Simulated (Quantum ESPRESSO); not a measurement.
Consider InTe (Fm-3m).

```
Te In
1.0
     0.00000    3.08000    3.08000
     3.08000    0.00000    3.08000
     3.08000    3.08000    0.00000
Te In
1 1
Direct
  0.50000 0.50000 0.50000
  0.00000 0.00000 0.00000
```

Absorber: atom 2, with 6 Te at 3.08 Å (octahedral, site symmetry m-3m). Method: Quantum ESPRESSO XSpectra, PBEsol, excited-electron core hole (neutral cell), 8-atom cell with 6.2 Å between holes, 4×4×4 k points, dipole transitions, Lorentzian half width 3.96 eV (not a setting of the program: the run's 0.4 eV curve was folded afterwards with a further Lorentzian).

**Question.** Predict the near-edge structure at the In K edge.

Main maxima up to 30 eV above the zero (height): 4.1 eV (1.22) and 25.2 eV (1.01). A K edge sees empty p states on the absorber. 

The In K spectrum (energy from the energy zero of the input (xe0, at the border of filled and empty states); intensity scaled to a mean of 1 over the first 20 eV; folded afterwards to Lorentzian half width 3.96 eV; the points at xe0, where the cut of filled states can leave a spike, are interpolated):

```
E (eV)  intensity
  -2.0       0.56
  -1.5       0.62
  -1.0       0.69
  -0.5       0.76
   0.0       0.84
   0.5       0.92
   1.0       0.99
   1.5       1.06
   2.0       1.11
   2.5       1.16
   3.0       1.19
   3.5       1.21
   4.0       1.22
   4.5       1.21
   5.0       1.20
   5.5       1.18
   6.0       1.15
   6.5       1.12
   7.0       1.09
   7.5       1.06
   8.0       1.03
   8.5       1.01
   9.0       0.99
   9.5       0.97
  10.0       0.96
  10.5       0.95
  11.0       0.94
  11.5       0.94
  12.0       0.93
  12.5       0.92
  13.0       0.91
  13.5       0.91
  14.0       0.90
  14.5       0.90
  15.0       0.90
  15.5       0.90
  16.0       0.90
  16.5       0.90
  17.0       0.90
  17.5       0.90
  18.0       0.90
  18.5       0.90
  19.0       0.90
  19.5       0.91
  20.0       0.92
  20.5       0.93
  21.0       0.94
  21.5       0.95
  22.0       0.96
  22.5       0.98
  23.0       0.99
  23.5       1.00
  24.0       1.00
  24.5       1.01
  25.0       1.01
  25.5       1.01
  26.0       1.01
  26.5       1.00
  27.0       0.99
  27.5       0.98
  28.0       0.96
  28.5       0.95
  29.0       0.93
  29.5       0.92
  30.0       0.91
  30.5       0.90
  31.0       0.89
  31.5       0.88
  32.0       0.87
```

The primitive cell holds an odd number of electrons, so a spin-paired run has to come out metallic; that is right for a metal, but some such compounds are magnetic or distorted insulators. The holes are only 6.2 Å apart, so the shape is probably not converged with cell size; no larger cell was run here. The structure is a published determination, not relaxed.

Measured cost of the runs behind these results (PBEsol, InTe, cutoff 41 Ry), all on 4 MPI ranks of Arm Neoverse N1, shared host:

| program | run | atoms | k-mesh | core hole | wall time |
| --- | --- | --- | --- | --- | --- |
| Quantum ESPRESSO's pw.x | SCF | 2 | 8×8×8 | – | 15 s |
| Quantum ESPRESSO's pw.x | SCF | 8 | 4×4×4 | XCH | 53 s |
| Quantum ESPRESSO's xspectra.x | absorption spectrum | 8 | 4×4×4 | XCH | 1.7 min |

Each time is that of one step. Some steps read the files of earlier runs, which need not all be listed here.

[Banner, clock and machine lines of the logs are left out without a mark of their own.]

[Logs are printed without paths, hosts, clocks, repeated set-up lines and the standing remarks that a program may print on its own settings, such as how far it seeks lower states.]

[Hosts, paths, dates, database ids (printed as entryN), source tags and the programs' standing remarks are cut or masked in the printed files.]

[Lists of maxima count a maximum above −3 eV only where it reaches 4 % of the highest in the window and stands out from its surroundings by 2 % of it (1.5 % where it reaches 55 %); shoulders and weaker maxima are passed over, and of the rest the first, up to two pre-edge ones and the few strongest are named.]

[This study's Quantum ESPRESSO runs used version 7.5.]
